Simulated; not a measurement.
# Bands by layer and vacuum level of the (100) face of CsCl-type YCu (slab Y3Cu4)

How far below the vacuum do the levels of the (100) face of CsCl-type YCu (slab Y3Cu4) lie, and where along the normal do they sit?

Calculated with an electronic-structure code; DFT, PBEsol, plane-wave PAW, default files, scalar-relativistic.

Report form: the programs' logs are mostly left out.

### 1. Set-up

Symmetry: Pm-3m, No. 221, cubic system. Conventional cell: a = 3.458 Å, b = 3.458 Å, c = 3.458 Å, α = 90.00°, β = 90.00°, γ = 90.00°. Nearest to Y lie 8 Cu at 2.99 Å. Nearest to Cu lie 8 Y at 2.99 Å. Farther neighbours are not listed.

### 2. The crystal that the slab is cut from

The crystal itself, as given and without relaxation, is the reference for what the surface changes.

input.yaml reads:

```yaml
crystal:
  lattice:
    - [3.45811539, 0.0, 0.0]
    - [0.0, 3.45811539, 0.0]
    - [0.0, 0.0, 3.45811539]
  atoms:
    - { symbol: "Y", position: [0.0, 0.0, 0.0] }
    - { symbol: Cu, position: [0.5, 0.5, 0.5] }
kpoints:
  mp_grid: { grid: [8, 8, 8] }
scf:
  occupations: { method: fermi_dirac, width: 0.05 }
  n_extra_bands: 4
hamiltonian:
  xc: pbesol
  pseudopotentials: { kind: paw }
output:
  forces: true
  stress: true
```

Run with:

```bash
$ dft run input.yaml --threads 2 --pin off --max-ram 6144MiB --backend cpu --events-out ev --progress --plain --runs-dir out
```

Elapsed: 0.85 s, on 2 threads of Arm Neoverse V1, shared host; peak memory 0.31 GiB; 1.6 s of CPU time.

This step gave:

```
free energy             : -10384.2927 eV
energy at zero smearing : -10384.2856 eV
smearing term TS        : 0.01402 eV
Fermi energy            : 12.39 eV
symmetry operations     : 48
pressure                : -2.242 GPa
```

At -2.2 GPa the cell is away from the equilibrium volume of this level: left free, it would shrink.

### 3. Relaxation

System of this step: Y3Cu4. The cell holds 7 atoms: 4 Cu and 3 Y. Its edges and angles: a = 3.458 Å, b = 3.458 Å, c = 24.374 Å, α = 90.0°, β = 90.0°, γ = 90.0°. It derives from YCu. How the cell was made: not stoichiometric; both faces alike. Regions: L1, 1 atom (1 Cu); L2, 1 atom (1 Y); L3, 1 atom (1 Cu); mid, 1 atom (1 Y); rest, 3 atoms (2 Cu and 1 Y). Vacuum lies along c.

The cut or typed positions aren't at rest, and spectra shift with geometry, so the relaxation comes first. 3 atoms are held to stand for the bulk.

input.yaml reads:

```yaml
crystal:
  lattice:
    - [3.45811539, 0.0, 0.0]
    - [0.0, 3.45811539, 0.0]
    - [0.0, 0.0, 24.37434617]
  atoms:
    - { symbol: Cu, position: [0.5, 0.5, 0.712812809] }
    - { symbol: "Y", position: [1.0, 1.0, 0.641875206] }
    - { symbol: Cu, position: [0.5, 0.5, 0.570937603] }
    - { symbol: "Y", position: [1.0, 1.0, 0.5] }
    - { symbol: Cu, position: [0.5, 0.5, 0.429062397] }
    - { symbol: "Y", position: [1.0, 1.0, 0.358124794] }
    - { symbol: Cu, position: [0.5, 0.5, 0.287187191] }
kpoints:
  mp_grid: { grid: [10, 10, 1] }
scf:
  occupations: { method: fermi_dirac, width: 0.05 }
  n_extra_bands: 8
hamiltonian:
  xc: pbesol
  pseudopotentials: { kind: paw }
output:
  forces: true
  write_potential: true
  volumetric_format: []
relax:
  f_tol: 0.03
  max_steps: 45
  constraints: [{ sites: [2, 3, 4] }]
```

Wall time 43 s (2 threads); peak memory 0.72 GiB; 86 s of CPU time.

The steps of the relaxation:

| step | energy less that of the first step (eV) | largest force component (eV/Å) |
| --- | --- | --- |
| 1 | 0.0000 | 0.5443 |
| 2 | -0.1391 | 0.1088 |
| 3 | -0.1476 | 0.0783 |
| 4 | -0.1517 | 0.0061 |

The run keeps the 16 symmetry operations that it works with, so distortions that break them were not tested.

The atoms that moved most (Å):

| atom | dx | dy | dz | length |
| --- | --- | --- | --- | --- |
| Cu7 | 0.000 | 0.000 | 0.280 | 0.280 |
| Cu1 | 0.000 | 0.000 | -0.280 | 0.280 |
| Y6 | 0.000 | 0.000 | 0.011 | 0.011 |
| Y2 | 0.000 | 0.000 | -0.011 | 0.011 |

Numbers from this step:

| Property | Result |
| --- | --- |
| free energy | -37739.1113 eV |
| energy at zero smearing | -37739.0804 eV |
| smearing term TS | 0.06164 eV |
| Fermi energy | 3.661 eV |
| symmetry operations | 16 |
| work function, upper face | 4.375 eV |
| work function, lower face | 4.375 eV |

The relaxation ends 22 meV an atom lower, with a largest force component of 0.0061 eV/Å on the free atoms.

### 4. Layer-resolved bands, DOS and potential

The main run: bands along the zone's path, each state's share in the top and middle regions, the DOS and the planar potential.

input.yaml reads:

```yaml
crystal:
  lattice:
    - [3.45811539, 0.0, 0.0]
    - [0.0, 3.45811539, 0.0]
    - [0.0, 0.0, 24.37434617]
  atoms:
    - { symbol: Cu, position: [0.5, 0.5, 0.7013375797] }
    - { symbol: "Y", position: [1.0, 1.0, 0.6414232578] }
    - { symbol: Cu, position: [0.5, 0.5, 0.570937603] }
    - { symbol: "Y", position: [1.0, 1.0, 0.5] }
    - { symbol: Cu, position: [0.5, 0.5, 0.429062397] }
    - { symbol: "Y", position: [1.0, 1.0, 0.3585767422] }
    - { symbol: Cu, position: [0.5, 0.5, 0.2986624203] }
kpoints:
  mp_grid: { grid: [12, 12, 1] }
scf:
  occupations: { method: fermi_dirac, width: 0.05 }
  n_extra_bands: 10
hamiltonian:
  xc: pbesol
  pseudopotentials: { kind: paw }
output:
  forces: true
  write_potential: true
  volumetric_format: []
  efg: { contact_densities: true }
  dos:
    projected: true
    de: 0.05
    e_range: [-30, 12]
    method: { smearing: { sigma: 0.15, scheme: gaussian } }
  eigenstates:
    kpoints:
      - [0.5, 0.5, 0.0]
      - [0.475, 0.475, 0.0]
      - [0.45, 0.45, 0.0]
      - [0.425, 0.425, 0.0]
      - [0.4, 0.4, 0.0]
      - [0.375, 0.375, 0.0]
      # [... 40 more points ...]
      - [0.5, 0.42857143, 0.0]
      - [0.5, 0.46428571, 0.0]
    e_range: [-8.0, 4.0]
    unfold:
      supercell_matrix: [[1, 0, 0], [0, 1, 0], [0, 0, 1]]
      layers:
        axis: 3
        edges: [0.134555, 0.39382, 0.404842, 0.595158, 0.60618, 0.865444]
```

The job ended after 42 s (2 threads; peak memory 0.96 GiB; 83 s of CPU time).

This step gave:

* free energy: -37739.1254 eV
* energy at zero smearing: -37739.0998 eV
* smearing term TS: 0.05119 eV
* Fermi energy: 3.659 eV
* zero of energy: Fermi level
* share of occupied states in no projected shell: 0.0085 of the occupied states in the window
* DOS at the Fermi level: 6.229 states/eV/cell

A(k,E), total over k along the path and E. Zero: Fermi level.

Values in eV⁻¹, 12 rows by 16 columns, each cell a mean:
```
 2.0  1.8  2.6  4.0  4.0  3.2  2.9  2.7  2.7  2.7  2.2  1.8  1.4  1.9  1.7  2.0
 2.7  1.9  2.4  3.2  2.2  1.4  1.1  1.3  2.1  2.6  3.3  3.9  3.3  2.3  1.9  2.7
 3.4  2.4  1.7  3.5  4.4  4.1  3.9  4.0  4.3  3.8  3.5  3.2  3.2  1.7  2.7  3.4
 1.8  3.1  4.3  2.5  1.4  1.5  1.6  1.5  1.6  2.7  1.7  1.3  1.8  3.1  2.4  1.8
 2.8  2.2  0.8  0.5  0.8  1.3  1.4  1.3  1.0  0.7  1.9  1.7  1.9  2.5  2.9  2.8
 5.7  5.0  3.1  2.2  2.2  2.3  2.4  2.4  2.3  2.7  4.3  5.9  5.9  5.4  5.1  5.7
15.0 16.1 18.3 18.4 16.9 15.7 15.3 15.5 16.0 16.3 15.2 14.3 14.5 15.4 15.7 15.0
 4.3  4.3  4.1  3.8  4.7  5.0  5.1  5.1  5.1  4.9  5.9  6.3  6.0  5.1  4.4  4.3
 0.6  0.5  0.7  1.6  1.3  1.1  1.3  1.3  1.2  1.9  1.1  0.6  0.4  0.4  0.4  0.6
 0.1  0.1  0.1  0.3  1.3  1.4  1.2  1.3  1.5  0.6  0.2  0.2  0.1  0.1  0.1  0.1
 0.1  0.1  0.1  0.1  0.2  0.8  1.1  1.0  0.3  0.1  0.1  0.1  0.1  0.1  0.1  0.1
 0.0  0.0  0.0  0.1  0.1  0.1  0.1  0.1  0.1  0.1  0.1  0.0  0.0  0.0  0.0  0.0
```
Columns: k along the path (Å⁻¹) from 0 to 3.10; rows upwards: E (eV) from -7.7 to 2.76.

A(k,E), top over k along the path and E. Zero: Fermi level.

Values in eV⁻¹, 12 rows by 16 columns, each cell a mean:
```
0.62 0.49 0.67 1.05 1.14 0.88 0.80 0.74 0.66 0.72 0.72 0.64 0.45 0.58 0.50 0.62
0.68 0.51 0.80 1.17 0.69 0.30 0.22 0.26 0.53 0.72 1.00 1.23 1.03 0.55 0.44 0.67
1.26 0.89 0.58 0.84 1.09 1.09 1.06 1.08 1.15 1.16 0.85 0.65 0.75 0.54 1.03 1.27
0.47 0.86 1.02 0.58 0.43 0.47 0.48 0.48 0.49 0.67 0.52 0.42 0.60 1.12 0.76 0.47
0.51 0.40 0.18 0.13 0.25 0.46 0.50 0.48 0.34 0.17 0.49 0.58 0.58 0.49 0.49 0.51
1.64 1.51 1.04 0.69 0.68 0.73 0.78 0.76 0.70 0.81 1.29 1.63 1.59 1.43 1.42 1.63
4.00 4.28 4.90 5.09 4.69 4.37 4.22 4.27 4.42 4.45 4.05 3.85 4.12 4.41 4.31 4.01
0.82 0.83 0.78 0.72 0.88 0.90 0.92 0.91 1.03 1.12 1.33 1.35 1.09 0.84 0.83 0.82
0.13 0.10 0.14 0.35 0.38 0.34 0.40 0.38 0.34 0.42 0.19 0.11 0.09 0.08 0.10 0.13
0.03 0.03 0.03 0.06 0.26 0.42 0.39 0.40 0.36 0.11 0.04 0.04 0.03 0.03 0.03 0.03
0.02 0.02 0.02 0.02 0.03 0.15 0.21 0.19 0.06 0.02 0.02 0.02 0.02 0.02 0.02 0.02
0.01 0.01 0.01 0.01 0.02 0.02 0.02 0.02 0.02 0.01 0.01 0.01 0.01 0.01 0.01 0.01
```
Columns: k along the path (Å⁻¹) from 0 to 3.10; rows upwards: E (eV) from -7.7 to 2.76.

A(k,E), middle over k along the path and E. Zero: Fermi level.

Values in eV⁻¹, 12 rows by 16 columns, each cell a mean:
```
0.6 0.8 1.2 1.7 1.5 1.2 1.1 1.1 1.2 1.2 0.7 0.4 0.4 0.6 0.6 0.6
1.2 0.8 0.7 0.8 0.7 0.7 0.6 0.7 0.9 1.0 1.1 1.3 1.1 1.1 0.9 1.2
0.8 0.5 0.5 1.6 2.1 1.8 1.7 1.8 1.8 1.4 1.6 1.8 1.6 0.5 0.6 0.8
0.8 1.3 2.1 1.2 0.5 0.5 0.6 0.5 0.6 1.2 0.6 0.5 0.6 0.8 0.7 0.8
1.6 1.3 0.4 0.2 0.3 0.3 0.3 0.3 0.3 0.4 0.8 0.5 0.7 1.4 1.7 1.6
2.3 1.9 1.0 0.8 0.8 0.8 0.8 0.8 0.8 1.0 1.6 2.5 2.6 2.4 2.2 2.3
6.7 7.3 8.2 8.0 7.2 6.8 6.7 6.7 7.0 7.2 6.9 6.3 6.0 6.3 6.8 6.7
2.4 2.5 2.4 2.2 2.8 3.1 3.1 3.1 3.0 2.6 3.0 3.4 3.6 3.2 2.6 2.4
0.3 0.2 0.4 0.8 0.5 0.5 0.5 0.5 0.4 0.9 0.7 0.4 0.3 0.2 0.2 0.3
0.1 0.1 0.1 0.2 0.7 0.5 0.3 0.4 0.7 0.3 0.1 0.1 0.1 0.1 0.1 0.1
0.0 0.0 0.0 0.0 0.1 0.5 0.6 0.6 0.2 0.0 0.0 0.0 0.0 0.0 0.0 0.0
0.0 0.0 0.0 0.0 0.0 0.0 0.1 0.0 0.0 0.0 0.0 0.0 0.0 0.0 0.0 0.0
```
Columns: k along the path (Å⁻¹) from 0 to 3.10; rows upwards: E (eV) from -7.7 to 2.76.

Peaks of A(k,E) at the labelled points: for each region the eleven nearest the zero at most, each over 6 % of that point's highest, and the highest may be left out; weight and spread sum the levels within three half widths or 0.3 eV, so near peaks share levels. Peaks of the spectral function, the first 40 of 92 rows:

| point | weight on | E (eV) | A (1/eV) | weight near the peak | rms spread of levels (eV) |
| --- | --- | --- | --- | --- | --- |
| M | total | -2.62 | 13.31 | 10 | 0.166 |
| M | total | -2.5 | 13.86 | 5 | 0.073 |
| M | total | -2.1 | 8.751 | 3 | 0.071 |
| M | total | -1.44 | 7.028 | 2 | 0 |
| M | total | -0.64 | 6.712 | 2 | 0 |
| M | total | 0.64 | 6.923 | 2 | 0 |
| M | total | 1.08 | 7.386 | 3 | 0.103 |
| M | total | 1.28 | 4.728 | 3 | 0.103 |
| M | total | 1.74 | 3.615 | 1 | 0 |
| M | total | 2.64 | 4.751 | 2 | 0.062 |
| M | total | 2.7 | 4.742 | 2 | 0.062 |
| M | top | -4.16 | 0.821 | 0.208 | 0 |
| M | top | -3.72 | 1.466 | 0.416 | 0.053 |
| M | top | -2.86 | 8.419 | 3.181 | 0.074 |
| M | top | -2.48 | 4.575 | 1.212 | 0.012 |
| M | top | -2.08 | 2.423 | 0.799 | 0.067 |
| M | top | -1.44 | 1.019 | 0.261 | 0 |
| M | top | -0.64 | 1.678 | 0.5 | 0 |
| M | top | 0.64 | 2.836 | 0.84 | 0 |
| M | top | 1.08 | 2.458 | 0.809 | 0.074 |
| M | top | 1.74 | 0.892 | 0.244 | 0 |
| M | top | 2.72 | 1.72 | 0.699 | 0.061 |
| M | middle | -3.54 | 4.375 | 1.879 | 0.142 |
| M | middle | -3.18 | 13.11 | 4.681 | 0.068 |
| M | middle | -2.62 | 7.827 | 2.912 | 0.095 |
| M | middle | -2.1 | 3.751 | 1.353 | 0.075 |
| M | middle | -1.44 | 4.497 | 1.328 | 0 |
| M | middle | -0.64 | 2.839 | 0.842 | 0 |
| M | middle | 0.64 | 1.188 | 0.307 | 0 |
| M | middle | 1.08 | 2.281 | 1.287 | 0.108 |
| M | middle | 1.28 | 2.789 | 1.287 | 0.108 |
| M | middle | 1.74 | 1.631 | 0.455 | 0 |
| M | middle | 2.62 | 1.28 | 0.464 | 0.056 |
| Γ | total | -3.2 | 12.61 | 10 | 0.187 |
| Γ | total | -2.94 | 23.02 | 15 | 0.185 |
| Γ | total | -2.68 | 21.61 | 12 | 0.13 |
| Γ | total | -2.02 | 4.1 | 1 | 0 |
| Γ | total | -1.22 | 3.52 | 1 | 0 |
| Γ | total | -0.24 | 3.632 | 1 | 0 |
| Γ | total | 0.36 | 8.307 | 4 | 0.084 |

The DOS has structure finer than the step of the table below, so its rows give means over 2 eV, whole bins alone (the curve runs from -24.8 to 2.52 eV). Peaks (eV: height): total -22.5: 32.8, -2.9: 45.9, 0.5: 9.60; Cu 3d -2.8: 43.5; Y 4d -3.3: 2.54, 0.5: 7.19, 1.7: 5.08; Cu 4s -22.8: 0.277, -4.1: 1.40, -3.7: 1.41, -2.0: 1.86; Y 5s -5.4: 0.526, -4.2: 0.685, -0.1: 0.869, 2.1: 0.419.

* holds the states left over by the projection beside any projected weight of its own, shared among the starred shells. Table of DOS by E, zero at the Fermi level; means over each step; 7 of 8 lines; values in states/eV/cell:

| E (eV) | total | Cu 3d | Y 4d | Cu 4s | Y 5s | Y 5p* | Cu 4p* |
| --- | --- | --- | --- | --- | --- | --- | --- |
| -22 | 8.90 | 0.0194 | 0.0496 | 0.0527 | 0.0234 | 0 | 2.2e-4 |
| -20 | 0 | 0 | 0 | 0 | 0 | 0 | 0 |
| -18 | 0 | 0 | 0 | 0 | 0 | 0 | 0 |
| -16 | 0 | 0 | 0 | 0 | 0 | 0 | 0 |
| -14 | 0 | 0 | 0 | 0 | 0 | 0 | 0 |
| -12 | 0 | 0 | 0 | 0 | 0 | 0 | 0 |
| -10 | 0 | 0 | 0 | 0 | 0 | 0 | 0 |
| -8 | 0 | 0 | 0 | 0 | 0 | 0 | 0 |
| -6 | 0.453 | 0.00440 | 0.0131 | 0.190 | 0.234 | 0.00954 | 0.00181 |
| -4 | 11.1 | 8.48 | 1.18 | 0.896 | 0.497 | 0.0790 | 0.0243 |
| -2 | 13.0 | 10.7 | 1.12 | 0.745 | 0.241 | 0.0769 | 0.0533 |
| 0 | 5.52 | 0.465 | 3.70 | 0.245 | 0.367 | 0.326 | 0.409 |

Simulated valence spectra by photon energy, shown to 13 eV, since a deeper line would dwarf them at some energies; the 100 % can be that line's tail at the edge; this run's widths, added to any smearing of the DOS itself: Gaussian 0.2 eV, Lorentzian 0.1 eV plus 0.05 an eV of depth. Table of intensity by binding energy, zero at the Fermi level; values in % of the maximum within 13 eV:

| binding energy (eV) | 21.2 eV | 40.8 eV | 1486.7 eV | 5950 eV |
| --- | --- | --- | --- | --- |
| -1.0 | 0.713 | 0.340 | 0.417 | 0.859 |
| -0.5 | 1.46 | 0.508 | 0.627 | 1.29 |
| 0.0 | 22.0 | 3.07 | 4.30 | 10.9 |
| 0.5 | 26.5 | 3.85 | 5.39 | 12.9 |
| 1.0 | 16.9 | 3.35 | 4.49 | 11.2 |
| 1.5 | 16.5 | 5.09 | 6.32 | 13.7 |
| 2.0 | 26.7 | 14.1 | 15.9 | 30.0 |
| 2.5 | 53.8 | 54.7 | 51.6 | 57.4 |
| 3.0 | 98.6 | 90.6 | 97.1 | 98.0 |
| 3.5 | 53.3 | 33.6 | 42.2 | 53.8 |
| 4.0 | 20.3 | 8.50 | 11.8 | 26.9 |
| 4.5 | 6.71 | 2.90 | 4.42 | 15.5 |
| 5.0 | 2.72 | 1.39 | 2.29 | 10.1 |
| 5.5 | 1.49 | 0.845 | 1.54 | 8.07 |
| 6.0 | 0.863 | 0.559 | 0.998 | 5.07 |
| 6.5 | 0.567 | 0.399 | 0.637 | 2.61 |
| 7.0 | 0.411 | 0.304 | 0.451 | 1.48 |
| 7.5 | 0.318 | 0.246 | 0.373 | 1.23 |
| 8.0 | 0.254 | 0.206 | 0.327 | 1.14 |
| 8.5 | 0.209 | 0.177 | 0.298 | 1.11 |
| 9.0 | 0.175 | 0.156 | 0.279 | 1.12 |
| 9.5 | 0.148 | 0.141 | 0.269 | 1.15 |
| 10.0 | 0.128 | 0.130 | 0.264 | 1.19 |
| 10.5 | 0.111 | 0.122 | 0.264 | 1.25 |
| 11.0 | 0.0975 | 0.116 | 0.268 | 1.33 |
| 11.5 | - | 0.113 | 0.277 | 1.43 |
| 12.0 | - | 0.111 | 0.289 | 1.54 |
| 12.5 | - | 0.112 | 0.306 | 1.68 |

Maxima picked by a test of local sharpness, so broad peaks and shoulders can be missing; peaks within 0.45 eV of a curve's cut are left out. Valence peaks, by row:

| photon energy (eV) | binding energy (eV) | height (% of the maximum within 13 eV) | main shell | its share (%) |
| --- | --- | --- | --- | --- |
| 21.2 | 2.95 | 100 | Cu 3d | 80.57 |
| 21.2 | 0.15 | 34.24 | Y 4d | 95.01 |
| 40.8 | 22.55 | 15.53 | Y 4p | 99.27 |
| 40.8 | 2.85 | 100 | Cu 3d | 98.46 |
| 40.8 | 0.2 | 4.581 | Y 4d | 58.86 |
| 1487 | 22.55 | 61.58 | Y 4p | 99.67 |
| 1487 | 2.9 | 100 | Cu 3d | 96.9 |
| 1487 | 0.2 | 6.482 | Y 4d | 58.83 |
| 5950 | 22.55 | 391.4 | Y 4p | 99.77 |
| 5950 | 2.9 | 100 | Cu 3d | 86.64 |
| 5950 | 0.15 | 16.36 | Y 4d | 36.66 |

From the Fermi level. Table of planar mean, electrostatic potential by z:

z (Å), planar mean, electrostatic potential (eV) and a bar from the least value:
```
      0.0        4.4 ##############################
      0.5        4.4 ##############################
      1.0        4.4 ##############################
      1.5        4.4 ##############################
      2.0        4.4 ##############################
      2.5        4.4 ##############################
      3.0        4.4 ##############################
      3.5        4.4 ##############################
      4.0        4.4 ##############################
      4.5        4.4 ##############################
      5.0        4.3 ##############################
      5.5        4.1 ##############################
      6.0        3.5 ############################
      6.5        0.9 ########################
      7.0       -5.8 ###########
      7.5       -7.9 ########
      8.0       -7.1 #########
      8.5      -11.6 #
      9.0      -11.2 ##
      9.5       -4.8 #############
     10.0       -5.2 ############
     10.5       -7.3 #########
     11.0       -4.6 ##############
     11.5       -5.8 ###########
     12.0      -11.7 #
     12.5      -10.7 ##
     13.0       -4.3 ##############
     13.5       -5.6 ############
     14.0       -7.2 #########
     14.5       -4.2 ##############
     15.0       -6.5 ##########
     15.5      -12.0 
     16.0      -10.6 ###
     16.5       -6.9 #########
     17.0       -7.9 ########
     17.5       -4.3 ##############
     18.0        2.0 ##########################
     18.5        3.7 #############################
     19.0        4.2 ##############################
     19.5        4.3 ##############################
     20.0        4.4 ##############################
     20.5        4.4 ##############################
     21.0        4.4 ##############################
     21.5        4.4 ##############################
     22.0        4.4 ##############################
     22.5        4.4 ##############################
     23.0        4.4 ##############################
     23.5        4.4 ##############################
     24.0        4.4 ##############################
```

[end of part 1 of 2]

[Logs are printed without paths, hosts, clocks, repeated set-up lines and the standing remarks that a program may print on its own settings, such as how far it seeks lower states.]

[Hosts, paths, dates, database ids (printed as entryN), source tags and the programs' standing remarks are cut or masked in the printed files.]

[Maps of the electrostatic potential energy from the program leave out the sawtooth potential of an applied field or a dipole correction, so their vacuum need not be flat; work functions include it.]
